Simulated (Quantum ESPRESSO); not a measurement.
# Simulated XPS, UPS and emission spectra of H6C2SO2, part 3 of 8

Wanted: projected DOS of H6C2SO2, weighted into photoemission and X-ray emission spectra, at several levels of theory.

Quantum ESPRESSO 7.5; DFT, PBE, plane waves, ultrasoft GBRV pseudopotentials, scalar-relativistic (the session's first sound run).

So far. Step 2 (The base run: self-consistent run): At this level the gap is 6.40 eV on the k-mesh of the self-consistent run, which can miss the band edges.

## 4. Projected DOS and spectra

projwfc.x splits the states by atom and shell, which the spectra need, since each shell has its own cross section.

Contents of projwfc.in:

```
&projwfc
  prefix = 'pes'
  outdir = './tmp'
  filpdos = 'pes'
  ngauss = 0
  degauss = 0.00735
  DeltaE = 0.05
  Emin = -25.68
  Emax = 16.32
/
```

The run is started by

```sh
$ OMP_NUM_THREADS=1 mpirun -n 4 projwfc.x -nk 4 -in projwfc.in > projwfc.out
```

What it wrote:

```text
[banner, memory and clock lines left out]
Program PROJWFC v.7.5 starts

          URL

     ./tmp/pes.save/

     IMPORTANT: XC functional enforced from input :
     Exchange-correlation= PBE
                           (   1   4   3   4   0   0   0)
     Any further DFT definition will be discarded
     Please, verify this is what you really want

     G-vector sticks info

     Check: negative core charge=   -0.000001

     Gaussian broadening (read from input): ngauss,degauss=   0    0.007350

     Calling projwave ....

  Problem Sizes
  natomwfc =           52
  nbnd     =           72
  nkstot   =           52
  npwx     =         5882
  nkb      =          144

     Atomic states used for projection
     (read from pseudopotential files):

     state #   1: atom   1 (S  ), wfc  1 (l=0 m= 1)
     state #   2: atom   1 (S  ), wfc  2 (l=1 m= 1)
     state #   3: atom   1 (S  ), wfc  2 (l=1 m= 2)
     state #   4: atom   1 (S  ), wfc  2 (l=1 m= 3)
     state #   5: atom   2 (S  ), wfc  1 (l=0 m= 1)
     state #   6: atom   2 (S  ), wfc  2 (l=1 m= 1)
     state #   7: atom   2 (S  ), wfc  2 (l=1 m= 2)
     state #   8: atom   2 (S  ), wfc  2 (l=1 m= 3)
     state #   9: atom   3 (O  ), wfc  1 (l=0 m= 1)
     state #  10: atom   3 (O  ), wfc  2 (l=1 m= 1)
     state #  11: atom   3 (O  ), wfc  2 (l=1 m= 2)
     state #  12: atom   3 (O  ), wfc  2 (l=1 m= 3)
     state #  13: atom   4 (O  ), wfc  1 (l=0 m= 1)
     state #  14: atom   4 (O  ), wfc  2 (l=1 m= 1)
     state #  15: atom   4 (O  ), wfc  2 (l=1 m= 2)
     state #  16: atom   4 (O  ), wfc  2 (l=1 m= 3)
     state #  17: atom   5 (O  ), wfc  1 (l=0 m= 1)
     state #  18: atom   5 (O  ), wfc  2 (l=1 m= 1)
     state #  19: atom   5 (O  ), wfc  2 (l=1 m= 2)
     state #  20: atom   5 (O  ), wfc  2 (l=1 m= 3)
     state #  21: atom   6 (O  ), wfc  1 (l=0 m= 1)
     state #  22: atom   6 (O  ), wfc  2 (l=1 m= 1)
     state #  23: atom   6 (O  ), wfc  2 (l=1 m= 2)
     state #  24: atom   6 (O  ), wfc  2 (l=1 m= 3)
     state #  25: atom   7 (C  ), wfc  1 (l=0 m= 1)
     state #  26: atom   7 (C  ), wfc  2 (l=1 m= 1)
     state #  27: atom   7 (C  ), wfc  2 (l=1 m= 2)
     state #  28: atom   7 (C  ), wfc  2 (l=1 m= 3)
     state #  29: atom   8 (C  ), wfc  1 (l=0 m= 1)
     state #  30: atom   8 (C  ), wfc  2 (l=1 m= 1)
     state #  31: atom   8 (C  ), wfc  2 (l=1 m= 2)
     state #  32: atom   8 (C  ), wfc  2 (l=1 m= 3)
     state #  33: atom   9 (C  ), wfc  1 (l=0 m= 1)
     state #  34: atom   9 (C  ), wfc  2 (l=1 m= 1)
     state #  35: atom   9 (C  ), wfc  2 (l=1 m= 2)
     state #  36: atom   9 (C  ), wfc  2 (l=1 m= 3)
     state #  37: atom  10 (C  ), wfc  1 (l=0 m= 1)
     state #  38: atom  10 (C  ), wfc  2 (l=1 m= 1)
     state #  39: atom  10 (C  ), wfc  2 (l=1 m= 2)
     state #  40: atom  10 (C  ), wfc  2 (l=1 m= 3)
     state #  41: atom  11 (H  ), wfc  1 (l=0 m= 1)
     state #  42: atom  12 (H  ), wfc  1 (l=0 m= 1)
     state #  43: atom  13 (H  ), wfc  1 (l=0 m= 1)
     state #  44: atom  14 (H  ), wfc  1 (l=0 m= 1)
     state #  45: atom  15 (H  ), wfc  1 (l=0 m= 1)
     state #  46: atom  16 (H  ), wfc  1 (l=0 m= 1)
     state #  47: atom  17 (H  ), wfc  1 (l=0 m= 1)
     state #  48: atom  18 (H  ), wfc  1 (l=0 m= 1)
     state #  49: atom  19 (H  ), wfc  1 (l=0 m= 1)
     state #  50: atom  20 (H  ), wfc  1 (l=0 m= 1)
     state #  51: atom  21 (H  ), wfc  1 (l=0 m= 1)
     state #  52: atom  22 (H  ), wfc  1 (l=0 m= 1)

 k =   0.0000000000  0.0000000000  0.0000000000
==== e(   1) =   -21.32296 eV ====
     psi = 0.155*[#   1]+0.155*[#   5]+0.115*[#   9]+0.115*[#  13]+0.115*[#  17]
          +0.115*[#  21]+0.020*[#  11]+0.020*[#  15]+0.020*[#  19]+0.020*[#  23]
          +0.017*[#   4]+0.017*[#   8]+0.007*[#  12]+0.007*[#  16]+0.007*[#  20]
          +0.007*[#  24]+0.004*[#  25]+0.004*[#  29]+0.004*[#  33]+0.004*[#  37]
          +0.003*[#  26]+0.003*[#  30]+0.003*[#  34]+0.003*[#  38]+0.003*[#  28]
          +0.003*[#  32]+0.003*[#  36]+0.003*[#  40]+0.003*[#  41]+0.003*[#  42]
          +0.003*[#  43]+0.003*[#  44]+0.003*[#  45]+0.003*[#  46]+0.003*[#  47]
          +0.003*[#  48]+0.003*[#  49]+0.003*[#  50]+0.003*[#  51]+0.003*[#  52]

    |psi|^2 = 0.991
==== e(   2) =   -21.27392 eV ====
     psi = 0.157*[#   1]+0.157*[#   5]+0.118*[#   9]+0.118*[#  13]+0.118*[#  17]
          +0.118*[#  21]+0.020*[#  11]+0.020*[#  15]+0.020*[#  19]+0.020*[#  23]
          +0.017*[#   4]+0.017*[#   8]+0.007*[#  12]+0.007*[#  16]+0.007*[#  20]
          +0.007*[#  24]+0.007*[#  26]+0.007*[#  30]+0.007*[#  34]+0.007*[#  38]
          +0.004*[#  25]+0.004*[#  29]+0.004*[#  33]+0.004*[#  37]+0.003*[#  28]
          +0.003*[#  32]+0.003*[#  36]+0.003*[#  40]+0.001*[#  41]+0.001*[#  42]
          +0.001*[#  43]+0.001*[#  44]+0.001*[#  45]+0.001*[#  46]+0.001*[#  47]
          +0.001*[#  48]
    |psi|^2 = 0.992
==== e(   3) =   -18.41483 eV ====
     psi = 0.171*[#   9]+0.171*[#  13]+0.171*[#  17]+0.171*[#  21]+0.125*[#   3]
          +0.125*[#   7]+0.008*[#  11]+0.008*[#  15]+0.008*[#  19]+0.008*[#  23]
          +0.004*[#  12]+0.004*[#  16]+0.004*[#  20]+0.004*[#  24]
    |psi|^2 = 0.988
==== e(   4) =   -18.39476 eV ====
     psi = 0.172*[#   9]+0.172*[#  13]+0.172*[#  17]+0.172*[#  21]+0.124*[#   3]
          +0.124*[#   7]+0.008*[#  11]+0.008*[#  15]+0.008*[#  19]+0.008*[#  23]
          +0.005*[#  12]+0.005*[#  16]+0.005*[#  20]+0.005*[#  24]
    |psi|^2 = 0.988
==== e(   5) =   -12.89733 eV ====
     psi = 0.095*[#  25]+0.095*[#  29]+0.095*[#  33]+0.095*[#  37]+0.094*[#   4]
          +0.094*[#   8]+0.036*[#   9]+0.036*[#  13]+0.036*[#  17]+0.036*[#  21]
[...]
+0.001*[#  20]+0.001*[#  24]
    |psi|^2 = 0.984
==== e(   6) =   -12.86067 eV ====
     psi = 0.095*[#   4]+0.095*[#   8]+0.089*[#  25]+0.089*[#  29]+0.089*[#  33]
[...]
+0.002*[#  40]
    |psi|^2 = 0.988
==== e(   7) =   -11.63572 eV ====
     psi = 0.123*[#  25]+0.123*[#  29]+0.123*[#  33]+0.123*[#  37]+0.084*[#   2]
[...]
+0.004*[#  18]+0.004*[#  22]
    |psi|^2 = 0.980
==== e(   8) =   -11.17778 eV ====
     psi = 0.127*[#  25]+0.127*[#  29]+0.127*[#  33]+0.127*[#  37]+0.089*[#   2]
[...]
+0.002*[#  40]
    |psi|^2 = 0.991
==== e(   9) =    -8.37218 eV ====
     psi = 0.079*[#   1]+0.079*[#   5]+0.037*[#   9]+0.037*[#  13]+0.037*[#  17]
[...]
|psi|^2 = 0.985
==== e(  10) =    -7.56926 eV ====
     psi = 0.067*[#   1]+0.067*[#   5]+0.050*[#   9]+0.050*[#  13]+0.050*[#  17]
[...]
|psi|^2 = 0.987
==== e(  11) =    -5.51759 eV ====
     psi = 0.154*[#   2]+0.154*[#   6]+0.076*[#  28]+0.076*[#  32]+0.076*[#  36]
[...]
+0.010*[#   7]
[...]
+0.001*[#  22]
[...]
+0.008*[#   6]
[...]
+0.008*[#  48]
[...]
+0.004*[#   7]
[...]
+0.011*[#  36]+0.011*[#  40]+0.003*[#   1]+0.003*[#   5]
[...]
+0.004*[#  47]+0.004*[#  48]
[...]
+0.003*[#  47]+0.003*[#  48]
[...]
+0.004*[#  48]
[...]
+0.003*[#  47]+0.003*[#  48]
[...]
+0.004*[#  47]+0.004*[#  48]
[...]
+0.004*[#  36]+0.004*[#  40]
[...]
+0.006*[#  16]+0.006*[#  20]+0.006*[#  24]
[...]
+0.017*[#  17]+0.017*[#  21]
[...]
+0.001*[#   4]+0.001*[#   8]
[...]
+0.003*[#  39]
[...]
+0.003*[#  52]
[...]
+0.009*[#  51]+0.009*[#  52]
[...]
+0.002*[#  16]+0.002*[#  20]+0.002*[#  24]
[...]
+0.003*[#  17]+0.003*[#  21]
[...]
+0.003*[#  12]+0.003*[#  16]+0.003*[#  20]+0.003*[#  24]
[...]
+0.001*[#   9]+0.001*[#  13]+0.001*[#  17]+0.001*[#  21]
[...]
+0.036*[#  35]+0.036*[#  39]+0.008*[#   3]+0.008*[#   7]
[...]
+0.003*[#  30]+0.003*[#  34]+0.003*[#  38]
[...]
+0.002*[#  10]+0.002*[#  14]+0.002*[#  18]+0.002*[#  22]
[...]
psi = 0.002*[#  10]+0.002*[#  14]+0.002*[#  18]+0.002*[#  22]
[...]
+0.001*[#  50]+0.001*[#  51]+0.001*[#  52]
[...]
+0.002*[#  17]+0.002*[#  21]
[...]
+0.005*[#  35]+0.005*[#  39]+0.002*[#   3]+0.002*[#   7]
[...]
+0.001*[#  18]+0.001*[#  22]
[...]
+0.002*[#   2]+0.002*[#   6]
[...]
+0.003*[#  47]+0.003*[#  48]
[...]
psi = 0.004*[#  10]+0.004*[#  14]+0.004*[#  18]+0.004*[#  22]
[...]
+0.002*[#  16]+0.002*[#  20]+0.002*[#  24]
[...]
+0.001*[#  25]+0.001*[#  29]+0.001*[#  33]+0.001*[#  37]
[...]
k =   0.0000000000  0.0000000000  0.1238381179
[...]
+0.004*[#  12]+0.004*[#  16]+0.004*[#  20]+0.004*[#  24]
[...]
+0.005*[#  12]+0.005*[#  16]+0.005*[#  20]+0.005*[#  24]
[...]
+0.002*[#  20]+0.002*[#  24]
[...]
+0.002*[#  12]+0.002*[#  16]+0.002*[#  20]+0.002*[#  24]
[...]
+0.009*[#   9]+0.009*[#  13]+0.009*[#  17]+0.009*[#  21]
[...]
+0.003*[#  12]+0.003*[#  16]+0.003*[#  20]+0.003*[#  24]
[...]
+0.001*[#  14]+0.001*[#  18]+0.001*[#  22]
[...]
+0.002*[#  22]+0.001*[#   4]+0.001*[#   8]
[...]
+0.001*[#  19]+0.001*[#  22]+0.001*[#  23]
[...]
+0.002*[#  13]+0.002*[#  17]+0.002*[#  21]
[...]
+0.001*[#  32]+0.001*[#  36]+0.001*[#  40]
[...]
+0.001*[#  29]+0.001*[#  33]+0.001*[#  37]
[...]
+0.001*[#  14]+0.001*[#  18]+0.001*[#  22]
[...]
+0.001*[#  16]+0.001*[#  20]+0.001*[#  24]
[...]
k =   0.0000000000  0.0000000000  0.2476762357
[...]
+0.001*[#  32]+0.001*[#  36]+0.001*[#  40]
[...]
+0.002*[#  32]+0.002*[#  36]+0.002*[#  40]
[...]
+0.006*[#  33]+0.006*[#  37]+0.003*[#   4]+0.003*[#   8]
[...]
+0.005*[#  26]+0.005*[#  30]+0.005*[#  34]+0.005*[#  38]
[...]
+0.017*[#  16]+0.017*[#  20]+0.017*[#  24]+0.003*[#   9]+0.003*[#  13
[... cut ...]
[...]
+0.002*[#  48]
[...]
+0.005*[#  40]
[...]
+0.003*[#  23]
[...]
+0.002*[#  39]
[...]
+0.001*[#  22]
[...]
+0.004*[#  20]+0.004*[#  24]+0.003*[#   2]+0.003*[#   6]
[...]
+0.001*[#  21]
[...]
+0.056*[#  35]+0.056*[#  39]+0.001*[#   3]+0.001*[#   7]
[...]
+0.009*[#  16]+0.009*[#  20]+0.009*[#  24]
[...]
+0.005*[#  13]+0.005*[#  17]+0.005*[#  21]
[...]
+0.003*[#  51]+0.003*[#  52]
[...]
+0.003*[#  22]+0.003*[#   3]+0.003*[#   7]
[...]
+0.003*[#  17]+0.003*[#  21]
[...]
+0.016*[#  47]+0.016*[#  48]+0.003*[#   3]+0.003*[#   7]
[...]
+0.002*[#  19]+0.002*[#  23]
[...]
+0.001*[#  18]+0.001*[#  22]
[...]
+0.001*[#   4]+0.001*[#   8]
[...]
+0.001*[#  14]+0.001*[#  18]+0.001*[#  22]
[...]
+0.001*[#  16]+0.001*[#  20]+0.001*[#  24]
[...]
+0.001*[#  47]+0.001*[#  48]
[...]
+0.001*[#  35]+0.001*[#  39]
[...]
+0.001*[#  21]
[...]
+0.002*[#  19]+0.002*[#  23]
[...]
psi = 0.009*[#  28]+0.009*[#  32]+0.009*[#  36]+0.009*[#  40]+0.008*[#   2]
[...]
+0.001*[#  12]+0.001*[#  16]+0.001*[#  20]+0.001*[#  24]
    |psi|^2 = 0.127
==== e(  64) =    16.30296 eV ====
     psi = 0.016*[#  49]+0.016*[#  50]+0.016*[#  51]+0.016*[#  52]+0.007*[#  25]
[...]
|psi|^2 = 0.132
==== e(  65) =    16.34041 eV ====
     psi = 0.005*[#   3]+0.005*[#   7]+0.002*[#  41]+0.002*[#  42]+0.002*[#  43]
[...]
+0.002*[#  27]+0.002*[#  31]+0.002*[#  35]+0.002*[#  39]
    |psi|^2 = 0.045
==== e(  66) =    17.51452 eV ====
     psi = 0.005*[#  28]+0.005*[#  32]+0.005*[#  36]+0.005*[#  40]+0.002*[#   2]
[...]
+0.002*[#  45]+0.002*[#  46]+0.002*[#  47]+0.002*[#  48]+0.002*[#  49]
          +0.002*[#  50]+0.002*[#  51]+0.002*[#  52]
    |psi|^2 = 0.044
==== e(  67) =    17.74862 eV ====
     psi = 0.002*[#   3]+0.002*[#   7]+0.002*[#  10]+0.002*[#  14]+0.002*[#  18]
          +0.002*[#  22]
    |psi|^2 = 0.022
==== e(  68) =    18.56055 eV ====
     psi = 0.014*[#   3]+0.014*[#   7]+0.003*[#  12]+0.003*[#  16]+0.003*[#  20]
          +0.003*[#  24]+0.002*[#   9]+0.002*[#  13]+0.002*[#  17]+0.002*[#  21]
          +0.001*[#  11]+0.001*[#  15]+0.001*[#  19]+0.001*[#  23]
    |psi|^2 = 0.053
==== e(  69) =    18.72492 eV ====
     psi = 0.007*[#  27]+0.007*[#  31]+0.007*[#  35]+0.007*[#  39]+0.005*[#  41]
          +0.005*[#  42]+0.005*[#  43]+0.005*[#  44]+0.005*[#  45]+0.005*[#  46]
          +0.005*[#  47]+0.005*[#  48]+0.003*[#  10]+0.003*[#  14]+0.003*[#  18]
          +0.003*[#  22]+0.002*[#   3]+0.002*[#   7]
    |psi|^2 = 0.089
==== e(  70) =    18.79843 eV ====
     psi = 0.007*[#  28]+0.007*[#  32]+0.007*[#  36]+0.007*[#  40]+0.005*[#  49]
          +0.005*[#  50]+0.005*[#  51]+0.005*[#  52]+0.005*[#   4]+0.005*[#   8]
          +0.004*[#  11]+0.004*[#  15]+0.004*[#  19]+0.004*[#  23]+0.002*[#  26]
          +0.002*[#  30]+0.002*[#  34]+0.002*[#  38]+0.002*[#  41]+0.002*[#  42]
          +0.002*[#  43]+0.002*[#  44]+0.002*[#  45]+0.002*[#  46]+0.002*[#  47]
          +0.002*[#  48]+0.001*[#   1]+0.001*[#   5]
    |psi|^2 = 0.113
==== e(  71) =    19.18121 eV ====
     psi = 0.008*[#   4]+0.008*[#   8]+0.008*[#  49]+0.008*[#
```

It took 2.6 s on 4 MPI ranks of Arm Neoverse V2, shared host.

Numbers from this step:

```
zero of energy                                 : valence-band maximum
gap from the DOS mesh                          : 6.401 eV
share of occupied states in no projected shell : 0.0183 of the occupied states in the window
```

The DOS has structure finer than the step of the table below, so its rows give means over 1 eV, whole bins alone (the curve runs from -21.5 to 16.4 eV). Peaks (eV: height): total -21.2: 20.7, -18.3: 20.6, -5.2: 17.4, -3.0: 17.6; O 2p -5.2: 4.78, -1.5: 10.9, -0.9: 9.04, -0.5: 13.2; C 2p -5.2: 4.84, -3.7: 5.6, -3.0: 8.94, -0.2: 3.47; H 1s -11.3: 4.24, -3.7: 2.92, -3.0: 5.17, 9.8: 3.76; S 3p -18.3: 5.17, -12.9: 2.76, -11.3: 2.47, -5.4: 3.54.

The DOS by E, zero at the valence-band maximum; means over each step; 7 of 8 lines; values in states/eV/cell:

```tsv
E (eV)	total	O 2p	C 2p	H 1s	S 3p	C 2s	O 2s
-21	3.99	0.433	0.130	0.0523	0.144	0.0687	1.87
-20	0	0	0	0	0	0	0
-19	0.291	0.0149	7.1e-4	6.1e-4	0.0732	0	0.198
-18	3.71	0.190	0.00850	0.00693	0.930	5.4e-5	2.53
-17	0	0	0	0	0	0	0
-16	0	0	0	0	0	0	0
-15	0	0	0	0	0	0	0
-14	0	0	0	0	0	0	0
-13	4.00	0.0350	0.150	0.711	0.735	1.44	0.544
-12	0.494	0.00649	0.00286	0.146	0.0832	0.246	2.2e-4
-11	3.51	0.0417	0.0237	1.02	0.599	1.76	0.00182
-10	0	0	0	0	0	0	0
-9	4.5e-4	6.6e-5	7.9e-5	1.1e-4	7.4e-6	4.3e-5	6.8e-5
-8	3.55	0.502	0.600	0.772	0.0609	0.472	0.598
-7	0.448	0.0614	0.0744	0.0923	0.00800	0.0662	0.0786
-6	2.15	0.452	0.660	0.307	0.586	0.0688	0.0425
-5	9.80	2.97	2.58	1.21	1.77	0.145	0.941
-4	6.73	1.28	3.23	1.73	0.174	0.0170	0.159
-3	9.31	1.42	4.71	2.67	0.205	0.0164	0.153
-2	1.79	1.38	0.260	0.0391	0.00221	0.0138	0.00384
-1	8.70	7.24	0.725	0.310	0.0474	0.0510	0.00818
0	5.53	3.95	1.11	0.136	0.0534	0.0775	0.00242
1	0	0	0	0	0	0	0
2	0	0	0	0	0	0	0
3	0	0	0	0	0	0	0
4	0	0	0	0	0	0	0
5	0	0	0	0	0	0	0
6	0.0425	0.00318	0.00324	0.0113	0.00832	0.00434	0.00230
7	4.25	0.374	0.482	1.01	1.04	0.205	0.179
8	8.19	0.911	1.20	1.33	1.71	0.508	0.227
9	7.70	0.727	1.45	1.42	1.18	0.448	0.0583
10	8.20	0.386	1.14	2.38	0.576	0.470	0.0349
11	7.02	0.187	1.02	1.94	0.259	0.282	0.0223
12	6.42	0.131	0.878	1.68	0.168	0.180	0.0150
13	5.87	0.158	0.500	0.867	0.150	0.155	0.0223
14	4.55	0.125	0.222	0.448	0.140	0.126	0.0178
15	5.31	0.0946	0.196	0.367	0.115	0.104	0.0142
```

This run's widths, added to any smearing of the DOS itself: Gaussian 0.15 eV, Lorentzian 0.1 eV plus 0.05 an eV of depth. The intensity by binding energy, zero at the valence-band maximum; values in % of the maximum within 13 eV:

```tsv
binding energy (eV)	21.2 eV	40.8 eV	1486.7 eV	9251.7 eV
-1	1.36	1.24	0.918	0.522
0	28.6	26.8	8.53	2.15
1	56.9	61.8	18.2	3.51
2	9.16	7.63	4.01	2.02
3	95.0	50.9	24.2	12.1
4	60.6	35.1	25.2	14.0
5	59.1	41.7	91.1	52.5
6	14.5	8.97	18.0	9.75
7	5.28	3.91	19.6	18.3
8	12.9	9.89	63.3	63.7
9	1.60	1.47	8.20	7.31
10	0.778	1.30	7.30	5.28
11	1.48	6.15	32.6	18.8
12	-	4.07	27.7	19.2
13	-	8.50	81.7	66.4
14	-	1.37	13.1	10.5
15	-	0.661	7.33	5.80
16	-	0.627	8.91	6.92
17	-	1.10	19.2	14.4
18	-	4.65	90.4	65.2
19	-	3.02	57.9	43.6
20	-	1.88	34.3	32.0
21	-	6.01	110	113
```

Maxima picked by a test of local sharpness, so broad peaks and shoulders can be missing; peaks within 0.45 eV of a curve's cut are left out. Valence peaks, by row:

```tsv
photon energy (eV)	binding energy (eV)	height (% of the maximum within 13 eV)	main shell	its share (%)
21.2	7.664	19.83	H 1s	35.85
21.2	5.264	73.06	C 2p	39.3
21.2	3.064	100	C 2p	56.47
21.2	1.464	68.92	O 2p	77.17
21.2	0.9139	61.05	O 2p	85.7
21.2	0.4639	94.22	O 2p	81.17
40.8	18.36	6.514	O 2s	75.31
40.8	12.86	9.093	C 2s	53.61
40.8	11.36	10.37	C 2s	68.44
40.8	7.664	15.35	O 2p	33.65
40.8	5.214	48.38	O 2p	54.7
40.8	3.064	53.61	C 2p	55.31
40.8	1.464	71.58	O 2p	89.01
40.8	0.9139	66.42	O 2p	94.35
40.8	0.4639	100	O 2p	91.61
1487	18.36	127.5	O 2s	91.52
1487	12.91	87.32	O 2s	35.8
1487	11.36	54.57	C 2s	75.26
1487	7.664	99.93	O 2s	46.07
1487	5.214	100	O 2s	59.59
1487	3.814	27.43	O 2s	58.61
1487	3.114	25.48	O 2s	53.61
1487	1.464	24.97	O 2p	66.84
1487	0.9139	19.37	O 2p	84.76
1487	0.4639	31.21	O 2p	76.87
9252	18.36	91.81	O 2s	94.71
9252	12.91	70.95	S 3s	41.54
9252	11.36	30.81	C 2s	78.75
9252	7.664	100	S 3s	57.82
9252	5.164	54.84	O 2s	83.24
9252	3.864	14.97	O 2s	80.14
9252	1.464	9.833	S 3s	59.13
9252	0.4639	5.635	O 2p	37.89
```

The intensity has structure finer than the step of the table below, so its rows give means over 1 eV, whole bins alone (the curve runs from -21.5 to 1.46 eV). Peaks (eV: height): S K-beta -18.3: 31.1, -12.8: 31.0, -5.3: 99.8; S K-beta, E along x -18.3: 90.3, -4.9: 53.0, -0.5: 15.8; S K-beta, E along y -12.9: 79.7, -5.2: 103; S K-beta, E along z -11.3: 78.6, -5.4: 165; S L2,3 -21.2: 99.9, -12.9: 39.9, -7.6: 78.5.

Shapes are the site's partial DOS without matrix elements, which overweights lines from ligand s bands. Table of intensity by emission energy less the core level's binding energy, zero at the valence-band maximum; means over each step; 7 of 13 lines; values in % of the unpolarised maximum:

```tsv
emission energy less the core level's binding energy (eV)	S K-beta	S K-beta, E along x	S K-beta, E along y	S K-beta, E along z	S L2,3	O K	O K, E along x
-21	6.13	7.18	10.7	0.462	76.9	1.95	4.33
-20	7.54	17.2	4.82	0.558	20.3	0.712	1.52
-19	19.6	55.5	2.52	0.688	6.63	0.830	1.63
-18	24.9	71.5	2.14	0.874	3.35	1.01	1.95
-17	9.19	23.9	2.52	1.16	2.19	0.304	0.562
-16	4.83	9.09	3.78	1.62	1.83	0.166	0.279
-15	4.88	4.69	7.46	2.49	2.21	0.141	0.207
-14	10.1	2.91	22.9	4.43	5.80	0.173	0.193
-13	26.7	2.06	67.6	10.6	28.9	0.361	0.223
-12	24.7	1.59	31.3	41.4	8.63	0.373	0.246
-11	23.0	1.35	9.60	58.2	2.58	0.470	0.320
-10	7.62	1.29	5.29	16.3	2.12	0.359	0.490
-9	4.93	1.44	5.22	8.12	5.34	0.733	1.21
-8	7.12	2.04	10.4	8.87	48.6	3.89	7.22
-7	11.6	3.73	12.3	18.7	19.9	2.66	4.49
-6	48.7	14.0	39.5	92.6	2.51	8.26	11.0
-5	77.4	45.2	81.4	106	1.42	24.4	39.5
-4	26.2	20.7	31.1	27.0	1.26	15.3	27.4
-3	15.7	9.23	13.3	24.7	0.814	15.0	25.7
-2	5.24	3.70	4.22	7.81	1.95	19.0	4.37
-1	5.02	8.43	2.41	4.24	2.44	71.0	29.4
0	4.33	7.69	1.50	3.80	0.385	40.8	30.0
```

(Part 3 of 8 ends here.)

[Logs are printed without paths, hosts, clocks, repeated set-up lines and the standing remarks that a program may print on its own settings, such as how far it seeks lower states.]

[Hosts, paths, dates, database ids (printed as entryN), source tags and the programs' standing remarks are cut or masked in the printed files.]

[Maps of the electrostatic potential energy from the unnamed code leave out the sawtooth potential of an applied field or a dipole correction, so their vacuum need not be flat; work functions include it.]

[Peak lists hold at most the 14 tallest peaks of each spectrum; further lines can be left out.]
